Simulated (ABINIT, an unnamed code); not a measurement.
## Mo: vibrational entropy S against temperature, fitted and tested on a withheld row

System: Mo, 1 Mo in the cell, space group Im-3m. Cell as run: a = 2.738, b = 2.738, c = 2.738 Å, angles 109.5, 109.5, 109.5°, 1 atoms.

Method: DFT PBE, scalar-relativistic, plane waves, PseudoDojo norm-conserving pseudopotentials (ABINIT 10.8.3). Settings shared by all rows: cutoff 36 Ha, 12×12×12 k-mesh, nonlocal form Legendre, Gaussian occupations, smearing width 0.01 Ha, 4×4×4 q-mesh, DOS mesh 20×20×20. The base run prints -0.57 GPa, mostly the error of a finite basis; the relaxation, with a smoothed and higher cutoff, had brought the cell to rest. λ is 0.41 by tetrahedra on the dense mesh and 0.44 by the unnamed code's sums without a broadening; neither is converged in the meshes. These are harmonic frequencies at zero temperature: anharmonic shifts and linewidths and thermal expansion are left out. The cutoff lies under the value recommended for these files.

Harmonic thermodynamic functions per atom, summed over the density of states scaled to three modes an atom; melting is ignored.

Computed values, one withheld:

| temperature (K) | vibrational entropy S (J/mol-atom/K) |
| --- | --- |
| 0 | 0.00 |
| 50 | 1.22 |
| 100 | 7.23 |
| 200 | 19.75 |
| 300 | 28.81 |
| 400 | ? |
| 500 | 40.99 |
| 600 | 45.44 |
| 700 | 49.22 |
| 800 | 52.52 |
| 900 | 55.43 |
| 1000 | 58.04 |

Choose a law, fit it, and give the withheld vibrational entropy S (temperature = 400 K).

**Law.** At high temperature the harmonic entropy is S = 3R [ln(T/θ₀) + 1] + b/T², with kθ₀ the geometric mean of ħω, so S − 3R ln T is a straight line in 1/T² (3R = 24.943 J/(mol K), T in K). Only rows from 300 K up are used. In symbols, S − 3R ln T = c0 + c1 (10⁴/T²), with vibrational entropy S in J/mol-atom/K.

**Fit.** Least squares on 7 rows: the means are 0.0338953 for 10⁴/T² and -114.074 for S − 3R ln T; the sums about the means are Sxx = 0.00758787 and Sxy = 0.0601963. So c1 = Sxy/Sxx = 7.9332 and c0 = -114.074 − c1 × 0.0338953 = -114.343.

```csv
temperature (K),10⁴/T²,S − 3R ln T,computed,fit,computed − fit
300,0.11111,-113.4617,28.81,28.810,0.000
500,0.04,-114.0235,40.99,40.988,0.002
600,0.027778,-114.1212,45.44,45.439,0.001
700,0.020408,-114.1862,49.22,49.225,-0.005
800,0.015625,-114.2169,52.52,52.518,0.002
900,0.012346,-114.2449,55.43,55.430,0.000
1000,0.01,-114.2629,58.04,58.039,0.001
```

The intercept is 3R (1 − ln θ₀), so θ₀ = exp(1 − c0/3R) = 266 K, or 185 cm⁻¹.

**Prediction.** At temperature = 400 K, 10⁴/T² = 0.0625, the fit gives S − 3R ln T = -113.8472, so the law predicts 35.600 J/mol-atom/K. The computed value is 35.60 J/mol-atom/K, within one unit of its last digit of the prediction. The row lies between fitted rows, so this is an interpolation.

Measured cost of this study's runs, whether or not they are used above (ABINIT, PBE, Mo, 1 atom, k-mesh 12×12×12, cutoff 36 Ha), on shared hosts:

| run | q-mesh | hardware | wall time |
| --- | --- | --- | --- |
| single point | – | 4 MPI ranks of Intel Xeon Platinum 8488C (Sapphire Rapids) | 8.5 s |
| phonons by linear response | 4×4×4 | 4 MPI ranks of Intel Xeon Platinum 8488C (Sapphire Rapids) | 28 min |
| phonon density of states | 4×4×4 | 1 thread of Intel Xeon Platinum 8488C (Sapphire Rapids) | 1.1 s |

Each time is that of one step. Some steps read the files of earlier runs, which need not all be listed here.

[Host names and launcher messages were left out of these logs when they were recorded.]

[Logs are printed without paths, hosts, clocks, repeated set-up lines and the standing remarks that a program may print on its own settings, such as how far it seeks lower states.]

[Hosts, paths, dates, database ids (printed as entryN), source tags and the programs' standing remarks are cut or masked in the printed files.]
